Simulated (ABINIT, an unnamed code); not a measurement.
## CaC2 (C2/m): G0W0 on several meshes in ABINIT

How does the mesh move the gap of CaC2 (C2/m)?

Method: LDA and many-body steps on it, plane waves, in ABINIT 10.8.3.

## 1. The starting structure

It takes space group C2/m (No. 12, monoclinic). Conventional cell: a = 7.158 Å, b = 3.831 Å, c = 7.416 Å, α = 90.00°, β = 106.97°, γ = 90.00°. Nearest to Ca lie 9 C at 2.57 to 2.92 Å. C has 1 C at 1.25 Å and 4 Ca at 2.61 to 2.77 Å nearest. Nearest to C lie 1 C at 1.25 Å and 5 Ca at 2.57 to 2.92 Å. Farther neighbours are not listed.

As a file:

```cif
data_structure
_symmetry_space_group_name_H-M 'P 1'
_symmetry_Int_Tables_number 1
_cell_length_a 4.0592
_cell_length_b 4.0592
_cell_length_c 7.4158
_cell_angle_alpha 104.911
_cell_angle_beta 104.911
_cell_angle_gamma 56.308
_cell_volume 97.24
loop_
_atom_site_label
_atom_site_type_symbol
_atom_site_fract_x
_atom_site_fract_y
_atom_site_fract_z
_atom_site_occupancy
Ca1 Ca 0.79741 0.79741 0.75351 1
Ca2 Ca 0.20259 0.20259 0.24649 1
C3 C 0.07922 0.07922 0.56431 1
C4 C 0.92078 0.92078 0.43569 1
C5 C 0.45186 0.45186 0.05825 1
C6 C 0.54814 0.54814 0.94175 1
```

The cell and positions are those that the Materials Project relaxed with its own functionals (PBE, PBE+U or r2SCAN), kept fixed.

## 2. Empty states on the mesh, 4×4×2 mesh, 338 bands

This step: ABINIT 10.8.3; DFT, LDA, plane waves, norm-conserving pseudopotentials.

The sums over transitions need many empty states on a uniform mesh; this step solves for them.

File run.abi:

```
acell 3*1.0 Angstrom
rprim 
  3.578898933300 -1.915293625000 -0.000000000000
  3.578898933300 1.915293625000 0.000000000000
  -2.164249283300 0.000000000000 7.092929654600
ntypat 2
znucl 20 6
natom 6
typat 1 1 2 2 2 2
xred 
  0.797409330000 0.797409330000 0.753510350000
  0.202590670000 0.202590670000 0.246489650000
  0.079222430000 0.079222430000 0.564307530000
  0.920777570000 0.920777570000 0.435692470000
  0.451857890000 0.451857890000 0.058250210000
  0.548142110000 0.548142110000 0.941749790000
pp_dirpath "pseudos"
pseudos "Ca.upf, C.upf"
ecut 37
ngkpt 4 4 2
nshiftk 1
shiftk 0 0 0
kptopt 1
chksymbreak 0
iscf -2
irdden 1
istwfk *1
nband 338
nbdbuf 30
tolwfr 1e-09
nstep 60
prtvol 0
indata_prefix "in"
outdata_prefix "out"
tmpdata_prefix "tmp"
```

Run with:

```
OMP_NUM_THREADS=1 mpirun -n 4 abinit run.abi > log
```

Numbers of over 12 decimals in the logs are rounded to 6 here.

Log:

```text
.Version 10.8.3 of ABINIT. v10.8.2 released Aug 2026.

 Symmetries : space group C2/m (# 12); Bravais mC (1-face-center monocl.)
[... echo of the input left out ...]
== DATASET  1 ==================================================================
-   mpi_nproc: 4, omp_nthreads: 1 (-1 if OMP is not activated)

--- !DatasetInfo
iteration_state: {dtset: 1, }
dimensions: {natom: 6, nkpt: 14, mband: 338, nsppol: 1, nspinor: 1, nspden: 1, mpw: 7080, }
cutoff_energies: {ecut:  37.0, pawecutdg:  -1.0, }
[...]
4.24384    4.24415    4.25900    4.26338    4.27006    4.28185    4.29156    4.30610
   4.33574    4.34826    4.35177    4.37484    4.37993    4.42079    4.44674    4.47266
   4.47959    4.48118
 prteigrs : prtvol=0 or 1, do not print more k-points.

== END DATASET(S) ==============================================================
================================================================================

 -outvars: echo values of variables after computation  --------
            nband         338
             nkpt          14
          spgroup          12
 [... the other variables as echoed above ...]

 Calculation completed.
```

It took 9.5 min on 4 MPI ranks of Arm Neoverse V1, shared host; peak memory 0.91 GiB.

This step gave:

* gap: 2.180 eV
* k of the valence top: 0.5, 0.5, 0.5
* k of the conduction bottom: 0.5, 0, 0.5
* least direct gap: 2.620 eV
* k points computed: 14
* lowest point of the top converged band, above the valence top: 109.7843 eV

On this mesh the gap is 2.180 eV.

The density comes from a self-consistent run that is not shown.

## 3. Screening, 4×4×2 mesh, 136 bands, screening to 141.5 eV

The RPA dielectric matrix is built and inverted for each q.

This step: RPA screening on LDA, plane waves, norm-conserving pseudopotentials.

run.abi: that of step 2 with these lines changed.

```diff
@@ -24,10 +24,11 @@
 chksymbreak 0
-iscf -2
-irdden 1
 istwfk *1
-nband 338
-nbdbuf 30
-tolwfr 1e-09
-nstep 60
-prtvol 0
+occopt 1
+irdwfk 1
+optdriver 3
+nband 136
+ecuteps 5.2
+inclvkb 2
+awtr 1
+symchi 1
 indata_prefix "in"
```

Log:

```text
.Version 10.8.3 of ABINIT. v10.8.2 released Aug 2026.

 Symmetries : space group C2/m (# 12); Bravais mC (1-face-center monocl.)
[... echo of the input left out ...]
== DATASET  1 ==================================================================
-   mpi_nproc: 4, omp_nthreads: 1 (-1 if OMP is not activated)

--- !DatasetInfo
iteration_state: {dtset: 1, }
dimensions: {natom: 6, nkpt: 14, mband: 136, nsppol: 1, nspinor: 1, nspden: 1, mpw: 7080, }
cutoff_energies: {ecut:  37.0, pawecutdg:  -1.0, }
electrons: {nelect:   3.60000000E+01, charge:   0.00000000E+00, occopt:   1.00000000E+00, tsmear:   1.00000000E-02, }

 SCREENING: Calculation of the susceptibility and dielectric matrices

 Based on a program developped by R.W. Godby, V. Olevano, G. Onida, and L. Reining.
 Incorporated in ABINIT by V. Olevano, G.-M. Rignanese, and M. Torrent.
.Using double precision arithmetic ; gwpc =  8

[... cell and pseudopotentials left out ...]
--------------------------------------------------------------------------------

 ==== K-mesh for the wavefunctions ====
 Number of points in the irreducible wedge :    14
[... list of points left out ...]
 Together with  4 symmetry operations and time-reversal symmetry
 yields    32 points in the full Brillouin Zone.

 ==== Q-mesh for the screening function ====
 Number of points in the irreducible wedge :    14
[... list of points left out ...]
 Together with  4 symmetry operations and time-reversal symmetry
 yields    32 points in the full Brillouin Zone.

 setmesh: FFT mesh size selected  =    27x   27x   54
          total number of points  =        39366

 vcoul_init : cutoff-mode = AUXILIARY_FUNCTION
 q-points for optical limit:   1
     1)      0.000010    0.000020    0.000030

- screening: taking advantage of time-reversal symmetry
- Maximum band index for partially occupied states nbvw = 18
- Remaining bands to be divided among processors   nbcw = 118
- Number of bands treated by each node ~29

 Number of electrons calculated from density =   36.0000; Expected =   36.0000
 average of density, n =  0.054861
 r_s =    1.6326
 omega_plasma =   22.5938 [eV]

 calculating chi0 at frequencies [eV] :
  1    0.000000E+00    0.000000E+00
  2    0.000000E+00    2.259375E+01

--------------------------------------------------------------------------------
  q-point number  1        q = ( 0.000000, 0.000000, 0.000000) [r.l.u.]
--------------------------------------------------------------------------------
[... chi0 elements left out ...]
 For q-point:  0.000010 0.000020 0.000030
  dielectric constant =   3.8873
  dielectric constant without local fields =   4.7886

  Average fulfillment of the sum rule on Im[epsilon] for q-point    1 :     68.14  [%]
[... wings left out ...]
  q-point number  2        q = ( 0.250000, 0.000000, 0.000000) [r.l.u.]
--------------------------------------------------------------------------------
[... chi0 elements left out ...]
  Average fulfillment of the sum rule on Im[epsilon] for q-point    2 :     72.92  [%]

 [... 12 further q-points ...]
```

Elapsed: 2.7 min, on 4 MPI ranks; peak memory 2.4 GiB; 11 min of CPU time.

Numbers from this step:

| Item | Value |
| --- | --- |
| ε∞ with local fields, on this mesh, along the program's q direction | 3.887 |
| the same without local fields | 4.789 |
| plasma frequency | 22.59 eV |
| plane waves in the screening matrix | 361 |

Local fields lower ε∞ by 19 %. On a Γ-centred mesh this coarse the value itself is usually too large, while a short band sum pulls it down.

## 4. 4×4×2

The self-energy is evaluated for the states that the input lists, and the levels follow from it, in one-shot runs by the linearised quasiparticle equation.

This step: G0W0 on LDA, plane waves, norm-conserving pseudopotentials.

run.abi: that of step 3 with these lines changed.

```diff
@@ -27,8 +27,19 @@
 irdwfk 1
-optdriver 3
+optdriver 4
 nband 136
+gwcalctyp 0
+ecutsigx 37
+symsigma 1
+nkptgw 3
+kptgw 
+  0.5000000000 0.5000000000 0.5000000000
+  0.5000000000 0.0000000000 0.5000000000
+  0.0000000000 0.0000000000 0.0000000000
+bdgw 
+  17 20
+  17 20
+  17 20
 ecuteps 5.2
-inclvkb 2
-awtr 1
-symchi 1
+irdscr 1
+ppmodel 1
 indata_prefix "in"
```

Log:

```text
.Version 10.8.3 of ABINIT. v10.8.2 released Aug 2026.

 Symmetries : space group C2/m (# 12); Bravais mC (1-face-center monocl.)
[... echo of the input left out ...]
== DATASET  1 ==================================================================
-   mpi_nproc: 4, omp_nthreads: 1 (-1 if OMP is not activated)

--- !DatasetInfo
iteration_state: {dtset: 1, }
dimensions: {natom: 6, nkpt: 14, mband: 136, nsppol: 1, nspinor: 1, nspden: 1, mpw: 7080, }
cutoff_energies: {ecut:  37.0, pawecutdg:  -1.0, }
electrons: {nelect:   3.60000000E+01, charge:   0.00000000E+00, occopt:   1.00000000E+00, tsmear:   1.00000000E-02, }

 SIGMA: Calculation of the GW corrections

 Based on a program developped by R.W. Godby, V. Olevano, G. Onida, and L. Reining.
 Incorporated in ABINIT by V. Olevano, G.-M. Rignanese, and M. Torrent.
.Using double precision arithmetic ; gwpc =  8

[... cell and pseudopotentials left out ...]
--------------------------------------------------------------------------------

 ==== K-mesh for the wavefunctions ====
 Number of points in the irreducible wedge :    14
[... list of points left out ...]
 Together with  4 symmetry operations and time-reversal symmetry
 yields    32 points in the full Brillouin Zone.

 ==== Q-mesh for screening function ====
 Number of points in the irreducible wedge :    14
[... list of points left out ...]
 Together with  4 symmetry operations and time-reversal symmetry
 yields    32 points in the full Brillouin Zone.

 vcoul_init : cutoff-mode = AUXILIARY_FUNCTION
 q-points for optical limit:   1
     1)      0.000010    0.000020    0.000030
 setmesh: FFT mesh size selected  =    45x   45x   75
          total number of points  =       151875

 Number of electrons calculated from density =   36.0000; Expected =   36.0000
 average of density, n =  0.054861
 r_s =    1.6326
 omega_plasma =   22.5938 [eV]

 === KS Band Gaps ===
  >>>> For spin  1
   Minimum direct gap =   2.6197 [eV], located at k-point      :   0.5000  0.0000  0.5000
   Fundamental gap    =   2.1803 [eV], Top of valence bands at :   0.5000  0.5000  0.5000
                                       Bottom of conduction at :   0.5000  0.0000  0.5000
 SIGMA fundamental parameters:
 PLASMON POLE MODEL  1
 number of plane-waves for SigmaX                 7077
 number of plane-waves for SigmaC and W            361
 number of plane-waves for wavefunctions          7077
 number of bands                                   136
 number of independent spin polarizations            1
 number of spinorial components                      1
 number of k-points in IBZ                          14
 number of q-points in IBZ                          14
 number of symmetry operations                       4
 number of k-points in BZ                           32
 number of q-points in BZ                           32
 number of frequencies for dSigma/dE                 9
 frequency step for dSigma/dE [eV]                0.25
 number of omega for Sigma on real axis              0
 max omega for Sigma on real axis  [eV]           0.00
 zcut for avoiding poles [eV]                     0.10

 EPSILON^-1 parameters (SCR file):
 dimension of the eps^-1 matrix on file            361
 dimension of the eps^-1 matrix used               361
 number of plane-waves for wavefunctions          7077
 number of bands                                   136
 number of q-points in IBZ                          14
 number of frequencies                               2
 number of real frequencies                          1
 number of imag frequencies                          1

 matrix elements of self-energy operator (all in [eV])

 Perturbative Calculation

--- !SelfEnergy_ee
iteration_state: {dtset: 1, }
kpoint     : [   0.500,    0.500,    0.500, ]
spin       : 1
KS_gap     :    4.447
QP_gap     :    6.867
Delta_QP_KS:    2.419
data: !SigmaeeData |
     Band     E0 <VxcDFT>   SigX SigC(E0)      Z dSigC/dE  Sig(E)    E-E0       E
       17   2.125 -14.384 -18.291   3.030   0.775  -0.291 -15.064  -0.680   1.445
       18   2.227 -14.478 -18.438   3.129   0.775  -0.290 -15.122  -0.644   1.584
       19   6.674 -11.734  -5.640  -3.941   0.825  -0.213  -9.959   1.776   8.450
       20   7.149 -11.508  -5.717  -3.866   0.823  -0.214  -9.923   1.585   8.734

--- !SelfEnergy_ee
iteration_state: {dtset: 1, }
kpoint     : [   0.500,    0.000,    0.500, ]
spin       : 1
KS_gap     :    2.620
QP_gap     :    4.669
Delta_QP_KS:    2.049
data: !SigmaeeData |
     Band     E0 <VxcDFT>   SigX SigC(E0)      Z dSigC/dE  Sig(E)    E-E0       E
       17   1.666 -13.992 -18.173   3.226   0.773  -0.293 -14.730  -0.738   0.928
       18   1.788 -14.117 -18.293   3.268   0.773  -0.294 -14.819  -0.702   1.086
[...]
--- !SelfEnergy_ee
iteration_state: {dtset: 1, }
kpoint     : [   0.000,    0.000,    0.000, ]
spin       : 1
KS_gap     :    3.342
QP_gap     :    5.609
Delta_QP_KS:    2.267
data: !SigmaeeData |
     Band     E0 <VxcDFT>   SigX SigC(E0)      Z dSigC/dE  Sig(E)    E-E0       E
[...]
18   1.958 -13.933 -16.654   1.843   0.781  -0.280 -14.619  -0.686   1.272
       19   5.300 -11.853  -6.579  -3.332   0.814  -0.228 -10.272   1.581   6.880
       20   6.204 -12.931  -7.276  -3.463   0.809  -0.236 -11.158   1.773   7.977

== END DATASET(S) ==============================================================
================================================================================

 -outvars: echo values of variables after computation  --------
           etotal      0.0000000000E+00
            nband         136
             nkpt          14
          spgroup          12
 [... the other variables as echoed above ...]

 Calculation completed.
```

Run time: 46 s. Hardware: 4 MPI ranks; peak memory 2.2 GiB; 3.1 min of CPU time.

This step gave:

```
G0W0 gap on the points computed              : 4.171 eV
starting gap on the mesh                     : 2.180 eV
k of the valence top                         : 0.5, 0.5, 0.5
k of the conduction bottom                   : 0.5, 0, 0.5
Z at the valence top                         : 0.775
Z at the conduction bottom                   : 0.82
least direct G0W0 gap on the computed points : 4.669 eV
```

The gap on the mesh goes from 2.18 eV to 4.17 eV, a correction of +1.99 eV.

## 5. Empty states on the mesh, 6×6×4 mesh, 148 bands

This step: DFT, LDA, plane waves, norm-conserving pseudopotentials.

run.abi: that of step 4 with these lines changed.

```diff
@@ -19,3 +19,3 @@
 ecut 37
-ngkpt 4 4 2
+ngkpt 6 6 4
 nshiftk 1
@@ -24,22 +24,10 @@
 chksymbreak 0
+iscf -2
+irdden 1
 istwfk *1
-occopt 1
-irdwfk 1
-optdriver 4
-nband 136
-gwcalctyp 0
-ecutsigx 37
-symsigma 1
-nkptgw 3
-kptgw 
-  0.5000000000 0.5000000000 0.5000000000
-  0.5000000000 0.0000000000 0.5000000000
-  0.0000000000 0.0000000000 0.0000000000
-bdgw 
-  17 20
-  17 20
-  17 20
-ecuteps 5.2
-irdscr 1
-ppmodel 1
+nband 148
+nbdbuf 12
+tolwfr 1e-09
+nstep 60
+prtvol 0
 indata_prefix "in"
```

Log:

```text
.Version 10.8.3 of ABINIT. v10.8.2 released Aug 2026.

 Symmetries : space group C2/m (# 12); Bravais mC (1-face-center monocl.)
[... echo of the input left out ...]
== DATASET  1 ==================================================================
-   mpi_nproc: 4, omp_nthreads: 1 (-1 if OMP is not activated)

--- !DatasetInfo
iteration_state: {dtset: 1, }
dimensions: {natom: 6, nkpt: 47, mband: 148, nsppol: 1, nspinor: 1, nspden: 1, mpw: 7080, }
cutoff_energies: {ecut:  37.0, pawecutdg:  -1.0, }
[...]
2.08612    2.09967    2.10604    2.11975    2.14975    2.15852    2.17692    2.18946
   2.19753    2.22473    2.23952    2.25653    2.27335    2.28790    2.29604    2.32813
   2.33176    2.33209    2.35569    2.39166
 prteigrs : prtvol=0 or 1, do not print more k-points.

== END DATASET(S) ==============================================================
================================================================================

 -outvars: echo values of variables after computation  --------
            nband         148
             nkpt          47
          spgroup          12
 [... the other variables as echoed above ...]

 Calculation completed.
```

Run time: 7.1 min. Hardware: 4 MPI ranks; peak memory 1.1 GiB.

Numbers from this step:

```
gap                                                           : 2.113 eV
k of the valence top                                          : -0.3333, -0.3333, 0.25
k of the conduction bottom                                    : 0.5, 0, 0.5
least direct gap                                              : 2.620 eV
k points computed                                             : 47
lowest point of the top converged band, above the valence top : 56.2604 eV
```

On this mesh the gap is 2.113 eV.

## 6. Screening, 6×6×4 mesh, 136 bands, screening to 141.5 eV

This step: RPA screening on LDA, plane waves, norm-conserving pseudopotentials.

run.abi: that of step 5 with these lines changed.

```diff
@@ -24,10 +24,11 @@
 chksymbreak 0
-iscf -2
-irdden 1
 istwfk *1
-nband 148
-nbdbuf 12
-tolwfr 1e-09
-nstep 60
-prtvol 0
+occopt 1
+irdwfk 1
+optdriver 3
+nband 136
+ecuteps 5.2
+inclvkb 2
+awtr 1
+symchi 1
 indata_prefix "in"
```

Log:

```text
.Version 10.8.3 of ABINIT. v10.8.2 released Aug 2026.

 Symmetries : space group C2/m (# 12); Bravais mC (1-face-center monocl.)
[... echo of the input left out ...]
== DATASET  1 ==================================================================
-   mpi_nproc: 4, omp_nthreads: 1 (-1 if OMP is not activated)

--- !DatasetInfo
iteration_state: {dtset: 1, }
dimensions: {natom: 6, nkpt: 47, mband: 136, nsppol: 1, nspinor: 1, nspden: 1, mpw: 7080, }
cutoff_energies: {ecut:  37.0, pawecutdg:  -1.0, }
electrons: {nelect:   3.60000000E+01, charge:   0.00000000E+00, occopt:   1.00000000E+00, tsmear:   1.00000000E-02, }

 SCREENING: Calculation of the susceptibility and dielectric matrices

 Based on a program developped by R.W. Godby, V. Olevano, G. Onida, and L. Reining.
 Incorporated in ABINIT by V. Olevano, G.-M. Rignanese, and M. Torrent.
.Using double precision arithmetic ; gwpc =  8

[... cell and pseudopotentials left out ...]
--------------------------------------------------------------------------------

 ==== K-mesh for the wavefunctions ====
 Number of points in the irreducible wedge :    47
[... list of points left out ...]
 Together with  4 symmetry operations and time-reversal symmetry
 yields   144 points in the full Brillouin Zone.

 ==== Q-mesh for the screening function ====
 Number of points in the irreducible wedge :    47
[... list of points left out ...]
 Together with  4 symmetry operations and time-reversal symmetry
 yields   144 points in the full Brillouin Zone.

 setmesh: FFT mesh size selected  =    27x   27x   54
          total number of points  =        39366

 vcoul_init : cutoff-mode = AUXILIARY_FUNCTION
 q-points for optical limit:   1
     1)      0.000010    0.000020    0.000030

- screening: taking advantage of time-reversal symmetry
- Maximum band index for partially occupied states nbvw = 18
- Remaining bands to be divided among processors   nbcw = 118
- Number of bands treated by each node ~29

 Number of electrons calculated from density =   36.0000; Expected =   36.0000
 average of density, n =  0.054861
 r_s =    1.6326
 omega_plasma =   22.5938 [eV]

 calculating chi0 at frequencies [eV] :
  1    0.000000E+00    0.000000E+00
  2    0.000000E+00    2.259375E+01

--------------------------------------------------------------------------------
  q-point number  1        q = ( 0.000000, 0.000000, 0.000000) [r.l.u.]
--------------------------------------------------------------------------------
[... chi0 elements left out ...]
 For q-point:  0.000010 0.000020 0.000030
  dielectric constant =   3.8611
  dielectric constant without local fields =   4.7548

  Average fulfillment of the sum rule on Im[epsilon] for q-point    1 :     68.14  [%]
[... wings left out ...]
  q-point number  2        q = ( 0.166667, 0.000000, 0.000000) [r.l.u.]
--------------------------------------------------------------------------------
[... chi0 elements left out ...]
  Average fulfillment of the sum rule on Im[epsilon] for q-point    2 :     76.03  [%]

 [... 45 further q-points ...]
```

It took 38 min on 4 MPI ranks; peak memory 6.8 GiB.

Numbers from this step:

```yaml
eps_infinity_with_local_fields_on_this_mesh_along_the_program_s_q_direction: 3.861
the_same_without_local_fields: 4.755
plasma_frequency: 22.59 eV
plane_waves_in_the_screening_matrix: 361
```

(Part 1 of 2 ends here.)

[Paths, hosts, dates, memory and timing lines, banners, echoed tables and standing remarks are left out of the program output.]

[Logs are printed without paths, hosts, clocks, repeated set-up lines and the standing remarks that a program may print on its own settings, such as how far it seeks lower states.]

[Runs of the session that timed out or met a known fault of the program may be left out.]

[Hosts, paths, dates, database ids (printed as entryN), source tags and the programs' standing remarks are cut or masked in the printed files.]

[G0W0 gaps are taken among the corrected bands and points alone; a level outside them can change the order at an edge.]

[Where the unnamed code stands beside ABINIT at settings called matched, ABINIT's density can come from a denser mesh and the files from another edition; pairs whose starting gaps differed by over 0.03 eV were left out, so agreement reads better than it is.]
